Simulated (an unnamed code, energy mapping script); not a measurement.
**Spin model of EuO from collinear orders**

Wanted: the magnetic order of EuO, its couplings and an estimate of its ordering temperature, by PBE+U (6 eV).

Method: PBE with U = 6 eV on Eu f, ortho-atomic projectors; plane waves, U on orthogonalised atomic orbitals unless named otherwise, collinear spin, no spin–orbit coupling, in the unnamed code.

Report form: the programs' logs are mostly left out.

## Step 1: The starting structure

Symmetry: Fm-3m, No. 225, cubic system. Conventional cell: a = 5.144 Å, b = 5.144 Å, c = 5.144 Å, α = 90.00°, β = 90.00°, γ = 90.00°. Nearest to Eu lie 6 O at 2.57 Å. O has 6 Eu at 2.57 Å nearest. Farther neighbours and most contacts between anions are not listed.

A Hubbard U penalises fractional filling of the shell. It raises the cost of virtual hops to the neighbours, so couplings that rest on such hops usually weaken.

## Step 2: A first run with parallel moments

One run in the crystal's own cell, under PBE with U = 5.7 eV on Eu f, ortho-atomic projectors, shows which elements keep a moment. Transition or f elements with 0.3 μB or more enter the spin model; moments induced on other atoms do not.

The input, input.yaml:

```yaml
crystal:
  lattice:
    - [0.0, 2.57195, 2.57195]
    - [2.57195, 0.0, 2.57195]
    - [2.57195, 2.57195, 0.0]
  atoms:
    - { symbol: Eu, position: [0.0, 0.0, 0.0], spin: 7.0 }
    - { symbol: O, position: [0.5, 0.5, 0.5] }
magnetization:
  spin_polarized: true
kpoints:
  mp_grid: { grid: [9, 9, 9] }
hamiltonian:
  xc: pbe
  hubbard:
    sites: [{ species: Eu, l: f, u_eff: 5.7 }]
    projectors: ortho-atomic
scf:
  occupations: { method: fermi_dirac, width: 0.05 }
output:
  eigenvalues: true
```

The run is started by

```sh
$ dft run input.yaml --threads 4 --pin off --max-ram 8192MiB --backend cpu --events-out ev --progress --plain --runs-dir out
```

Wall time 3.5 s (4 threads of Arm Neoverse V1, shared host); peak memory 0.38 GiB.

Spin moment in the sphere by atom:

| atom | spin moment in the sphere (μB) |
| --- | --- |
| Eu1 | 6.76 |
| O2 | -0.08 |

The run ends ferromagnetic; Eu carries the moments.

## Step 3: A run to fix the orbital filling

A corrected shell can settle in several orbital fillings. One parallel run, with an occupation width a fifth wider than the orders use, therefore is to supply the occupation matrices. All orders start from them.

input.yaml, the sections that differ from step 2:

```yaml
kpoints:
  mp_grid: { grid: [7, 7, 7] }
hamiltonian:
  xc: pbe
  hubbard:
    sites: [{ species: Eu, l: f, u_eff: 6.0 }]
    projectors: ortho-atomic
scf:
  occupations: { method: fermi_dirac, width: 0.06 }
# crystal, magnetization, output: as in step 2
```

Wall time 2 s (4 threads); peak memory 0.35 GiB.

This step gave:

| Item | Value |
| --- | --- |
| final state | ferromagnetic |
| electrons in the corrected shells | 6.952 e |
| largest moment | 6.762 μB |

## Step 4: Order 1: parallel, cell A of 4 atoms

The parallel order is the zero of energy for this cell and mesh.

The input, input.yaml:

```yaml
crystal:
  lattice:
    - [0.0, -2.57195, -2.57195]
    - [-2.57195, 0.0, -2.57195]
    - [2.57195, 2.57195, -5.1439]
  atoms:
    - { symbol: Eu, position: [0.5, 0.5, 0.5], spin: 7.0 }
    - { symbol: Eu, position: [0.0, 0.0, 0.0], spin: 7.0 }
    - { symbol: O, position: [0.75, 0.75, 0.75] }
    - { symbol: O, position: [0.25, 0.25, 0.25] }
magnetization:
  spin_polarized: true
kpoints:
  mp_grid: { grid: [6, 6, 6] }
hamiltonian:
  xc: pbe
  hubbard:
    sites:
      - { species: Eu, l: f, u_eff: 6.0 }
      - { site: 0, l: f, u_eff: 6.0, starting_ns: [{ spin: up, occupation_matrix: eu1_major }, { spin: down, occupation_matrix: eu1_minor }] }
      - { site: 1, l: f, u_eff: 6.0, starting_ns: [{ spin: up, occupation_matrix: eu1_major }, { spin: down, occupation_matrix: eu1_minor }] }
    projectors: ortho-atomic
    occupation_matrices:
      eu1_major:
        matrix:
          - [0.989, 0.0, 0.0, 0.0, 0.0, 0.0, 0.0]
          - [0.0, 0.992, 0.0, 0.0, 0.0, 0.002, 0.0]
          - [0.0, 0.0, 0.992, 0.0, 0.0, 0.0, -0.002]
          - [0.0, 0.0, 0.0, 0.993, 0.0, 0.0, 0.0]
          - [0.0, 0.0, 0.0, 0.0, 0.986, 0.0, 0.0]
          - [0.0, 0.002, 0.0, 0.0, 0.0, 0.991, 0.0]
          - [0.0, 0.0, -0.002, 0.0, 0.0, 0.0, 0.991]
      eu1_minor:
        matrix:
          - [0.005, 0.0, 0.0, 0.0, 0.0, 0.0, 0.0]
          - [0.0, 0.003, 0.0, 0.0, 0.0, -0.001, 0.0]
          - [0.0, 0.0, 0.003, 0.0, 0.0, 0.0, 0.001]
          - [0.0, 0.0, 0.0, 0.002, 0.0, 0.0, 0.0]
          - [0.0, 0.0, 0.0, 0.0, 0.001, 0.0, 0.0]
          - [0.0, -0.001, 0.0, 0.0, 0.0, 0.003, 0.0]
          - [0.0, 0.0, 0.001, 0.0, 0.0, 0.0, 0.003]
scf:
  occupations: { method: fermi_dirac, width: 0.05 }
output:
  eigenvalues: true
  write_density: true
  write_potential: true
  elf: true
  volumetric_format: npy
```

Run time: 9.6 s. Hardware: 4 threads; peak memory 0.58 GiB.

Spin moment in the sphere by atom:

| atom | spin moment in the sphere (μB) |
| --- | --- |
| Eu1 | 6.76 |
| Eu2 | 6.76 |
| O3 | -0.08 |
| O4 | -0.08 |

The run ends ferromagnetic.

Spin density in the ac plane at fractional y = 0.000, with atoms of Eu within 0.2 Å of it.

Values in e/Å³, 24 rows by 14 columns, each cell a mean:
```
12  9  3  1  0  0  0  0  0  0  0  0  2  7
 4  4  2  0  0  0  0  0  0  0  0  0  1  2
 1  1  1  0  0  0  0  0  0  0  0  0  0  0
 0  0  0  0  0  0  0  0  0  0  0  0  0  0
 0  0  0  0  0  0  0  0  0  0  0  0  0  0
 0  0  0  0  0  0  0  0  0  0  0  0  0  0
 0  0  0  0  0  0  0  0  0  0  0  0  0  0
 0  0  0  0  0  0  0  0  0  0  0  0  0  0
 0  0  0  0  0  0  0  0  0  0  0  0  0  0
 0  0  0  0  0  0  0  0  0  0  0  0  0  0
 0  0  0  0  0  0  0  0  0  0  0  0  0  0
 0  0  0  0  0  0  0  0  0  0  0  0  0  0
 0  0  0  0  0  0  0  0  0  0  0  0  0  0
 0  0  0  0  0  0  0  0  0  0  0  0  0  0
 0  0  0  0  0  0  0  0  0  0  0  0  0  0
 0  0  0  0  0  0  0  0  0  0  0  0  0  0
 0  0  0  0  0  0  0  0  0  0  0  0  0  0
 0  0  0  0  0  0  0  0  0  0  0  0  0  0
 0  0  0  0  0  0  0  0  0  0  0  0  0  0
 0  0  0  0  0  0  0  0  0  0  0  0  0  0
 0  0  0  0  0  0  0  0  0  0  0  0  0  0
 3  1  0  0  0  0  0  0  0  0  0  1  2  3
 9  5  1  0  0  0  0  0  0  0  0  1  4  9
16 10  3  0  0  0  0  0  0  0  0  1  5 12
```
Columns run along a (3.6 Å), rows up along c (6.3 Å). Atoms in or near the plane, at fractional coordinates: Eu at (0.00, 0.00).

ELF in the ac plane at fractional y = 0.000, with atoms of Eu within 0.2 Å of it. It is the smooth field of the valence electrons, not physical close to the nuclei.

Ten even steps from '0' (0.03) to '9' (0.78), each cell a mean:
```
14996100014996
88995101102699
99974113310269
67641036763114
23210158987310
00000268999631
00001368999852
10000256888753
10000124555542
00000001122211
00000000000000
00000000000000
00000000000000
01112110000000
12344432100000
13578876310000
13689997520000
02589998520000
10158998410122
52125776201466
97411353114799
99841011026999
47973000027984
04995100027981
```
Columns run along a (3.6 Å), rows up along c (6.3 Å). Atoms in or near the plane, at fractional coordinates: Eu at (0.00, 0.00).

## Step 5: Order 2: compensated +−, cell A of 4 atoms

This order reverses 6 of the 12 neighbours at 3.64 Å and 6 of the 6 neighbours at 5.14 Å, counted for an average magnetic atom.

input.yaml: that of step 4 with these lines changed.

```diff
@@ -7,3 +7,3 @@
     - { symbol: Eu, position: [0.5, 0.5, 0.5], spin: 7.0 }
-    - { symbol: Eu, position: [0.0, 0.0, 0.0], spin: 7.0 }
+    - { symbol: Eu, position: [0.0, 0.0, 0.0], spin: -7.0 }
     - { symbol: O, position: [0.75, 0.75, 0.75] }
@@ -20,3 +20,3 @@
       - { site: 0, l: f, u_eff: 6.0, starting_ns: [{ spin: up, occupation_matrix: eu1_major }, { spin: down, occupation_matrix: eu1_minor }] }
-      - { site: 1, l: f, u_eff: 6.0, starting_ns: [{ spin: up, occupation_matrix: eu1_major }, { spin: down, occupation_matrix: eu1_minor }] }
+      - { site: 1, l: f, u_eff: 6.0, starting_ns: [{ spin: up, occupation_matrix: eu1_minor }, { spin: down, occupation_matrix: eu1_major }] }
     projectors: ortho-atomic
```

Wall time 9.4 s (4 threads); peak memory 0.61 GiB.

Spin moment in the sphere by atom:

| atom | spin moment in the sphere (μB) |
| --- | --- |
| Eu1 | 6.75 |
| Eu2 | -6.75 |
| O3 | 0.00 |
| O4 | 0.00 |

The run ends antiferromagnetic, 19.90 meV a magnetic atom above the parallel order of its cell.

Spin density in the ac plane at fractional y = 0.000, with atoms of Eu within 0.2 Å of it.

Ten even steps from '0' (-16 e/Å³) to '9' (0 e/Å³), each cell a mean:
```
24799999999985
77899999999998
99999999999999
99999999999999
99999999999999
99999999999999
99999999999999
99999999999999
99999999999999
99999999999999
99999999999999
99999999999999
99999999999999
99999999999999
99999999999999
99999999999999
99999999999999
99999999999999
99999999999999
99999999999999
99999999999999
89999999999987
46999999999974
03899999999972
```
Columns run along a (3.6 Å), rows up along c (6.3 Å). Atoms in or near the plane, at fractional coordinates: Eu at (0.00, 0.00).

ELF in the ac plane at fractional y = 0.000, with atoms of Eu within 0.2 Å of it. It is the smooth field of the valence electrons, not physical close to the nuclei.

Ten even steps from '0' (0.03) to '9' (0.78), each cell a mean:
```
14996100014996
88995101102699
99984113320269
67641036763114
23210158987311
00000268999631
00001368999852
10000256888753
00000124565542
00000001122211
00000000000000
00000000000000
00000000000000
01112111000000
12344432100000
13578876310000
13689998520000
02589998520000
10158998410122
52125776201466
97411353114799
99841011026999
47973000027984
04995100027981
```
Columns run along a (3.6 Å), rows up along c (6.3 Å). Atoms in or near the plane, at fractional coordinates: Eu at (0.00, 0.00).

## Step 6: Run 3 (parallel; cell B, 4 atoms)

The parallel order again, as the reference for this cell.

This run holds the same structure in another cell (c 6.300 → 5.144 Å, α 73.2 → 90.0°, β 73.2 → 90.0°, γ 60.0 → 90.0°).

input.yaml: that of step 5 with these lines changed.

```diff
@@ -3,9 +3,9 @@
     - [0.0, -2.57195, -2.57195]
-    - [-2.57195, 0.0, -2.57195]
-    - [2.57195, 2.57195, -5.1439]
+    - [0.0, 2.57195, -2.57195]
+    - [5.1439, 0.0, 0.0]
   atoms:
     - { symbol: Eu, position: [0.5, 0.5, 0.5], spin: 7.0 }
-    - { symbol: Eu, position: [0.0, 0.0, 0.0], spin: -7.0 }
-    - { symbol: O, position: [0.75, 0.75, 0.75] }
-    - { symbol: O, position: [0.25, 0.25, 0.25] }
+    - { symbol: Eu, position: [0.0, 0.0, 0.0], spin: 7.0 }
+    - { symbol: O, position: [0.5, 0.5, 0.0] }
+    - { symbol: O, position: [0.0, 0.0, 0.5] }
 magnetization:
@@ -13,3 +13,3 @@
 kpoints:
-  mp_grid: { grid: [6, 6, 6] }
+  mp_grid: { grid: [5, 5, 4] }
 hamiltonian:
@@ -20,3 +20,3 @@
       - { site: 0, l: f, u_eff: 6.0, starting_ns: [{ spin: up, occupation_matrix: eu1_major }, { spin: down, occupation_matrix: eu1_minor }] }
-      - { site: 1, l: f, u_eff: 6.0, starting_ns: [{ spin: up, occupation_matrix: eu1_minor }, { spin: down, occupation_matrix: eu1_major }] }
+      - { site: 1, l: f, u_eff: 6.0, starting_ns: [{ spin: up, occupation_matrix: eu1_major }, { spin: down, occupation_matrix: eu1_minor }] }
     projectors: ortho-atomic
@@ -45,5 +45 @@
   eigenvalues: true
-  write_density: true
-  write_potential: true
-  elf: true
-  volumetric_format: npy
```

It took 4.3 s on 4 threads; peak memory 0.44 GiB.

The run ends ferromagnetic. For each magnetic atom its energy differs from the parallel run of the first cell by 1.90 meV, an error that one common reference would have brought in.

## Step 7: Compensated +− start in cell B (4 atoms)

This order reverses 8 of the 12 neighbours at 3.64 Å and 0 of the 6 neighbours at 5.14 Å, counted for an average magnetic atom.

input.yaml: that of step 6 with these lines changed.

```diff
@@ -7,3 +7,3 @@
     - { symbol: Eu, position: [0.5, 0.5, 0.5], spin: 7.0 }
-    - { symbol: Eu, position: [0.0, 0.0, 0.0], spin: 7.0 }
+    - { symbol: Eu, position: [0.0, 0.0, 0.0], spin: -7.0 }
     - { symbol: O, position: [0.5, 0.5, 0.0] }
@@ -20,3 +20,3 @@
       - { site: 0, l: f, u_eff: 6.0, starting_ns: [{ spin: up, occupation_matrix: eu1_major }, { spin: down, occupation_matrix: eu1_minor }] }
-      - { site: 1, l: f, u_eff: 6.0, starting_ns: [{ spin: up, occupation_matrix: eu1_major }, { spin: down, occupation_matrix: eu1_minor }] }
+      - { site: 1, l: f, u_eff: 6.0, starting_ns: [{ spin: up, occupation_matrix: eu1_minor }, { spin: down, occupation_matrix: eu1_major }] }
     projectors: ortho-atomic
```

Wall time 3.5 s (4 threads); peak memory 0.45 GiB; 13 s of CPU time.

The run ends antiferromagnetic, 20.63 meV a magnetic atom above the parallel order of its cell.

## Step 8: From energies to couplings

Each energy difference is a sum of couplings weighted by the pairs that the order reverses. A few near shells are fitted to the differences by least squares. Energies are those extrapolated to zero occupation width, not the free energies F.

Energies from the parallel order of the same cell:

| order | atoms | energy (meV a magnetic atom) | moments (μB) | moments kept as typed | opposed neighbours at 3.64, 5.14 Å |
| --- | --- | --- | --- | --- | --- |
| parallel in cell A | 4 | 0.00 | 6.76 | yes | 0, 0 |
| compensated +− in cell A | 4 | 19.90 | 6.75 | yes | 6, 6 |
| parallel in cell B | 4 | 0.00 | 6.76 | yes | 0, 0 |
| compensated +− in cell B | 4 | 20.63 | 6.75 | yes | 8, 0 |

Couplings from the energies, with E = −Σ J e·e over ordered pairs:

| pair | distance (Å) | neighbours | J (meV) |
| --- | --- | --- | --- |
| Eu–Eu | 3.64 | 12 | 1.29 |
| Eu–Eu | 5.14 | 6 | 0.369 |

These orders cannot tell some unfitted shells from fitted ones: the value at 3.64 Å holds J(3.64) + 2 J(6.30) + 2 J(8.13); other unfitted shells add to the values wholly or in part. No temperature is drawn.

## Step 9: Summary of results

```json
{
 "lowest order tried": "parallel",
 "largest fitted value (a combination of shells), Eu–Eu at 3.64 Å": "1.29 meV"
}
```

What this shows: Of the orders tried, EuO prefers parallel moments under PBE+U (6 eV). Orders that were not tried, spirals among them, may lie lower. The largest fitted value is 1.3 meV, at 3.64 Å. It is a combination of shells that these orders cannot split, so neither its size nor its sign can be laid on that pair alone. The orders also reverse pairs at 6.30 Å, which are not fitted, so the fitted values hold their part too. No fitted order reverses the pairs at 7.27 Å, so their coupling is unknown and is set to zero in the model. 2 energy differences fix 2 couplings with none to spare, so the fit tests nothing. In the fitted orders moments change by up to 0.2 % against the parallel run of the same cell, so their size stays put. With a near shell that the orders cannot separate, no temperature is given.

[Logs and program files are shortened in this print: banners, set-up blocks, solver, clock and traceback lines can be left out without a mark of their own.]

[Logs are printed without paths, hosts, clocks, repeated set-up lines and the standing remarks that a program may print on its own settings, such as how far it seeks lower states.]

[Hosts, paths, dates, database ids (printed as entryN), source tags and the programs' standing remarks are cut or masked in the printed files.]

[Where a cell is said to come from a database of computed structures, the database is the Materials Project.]
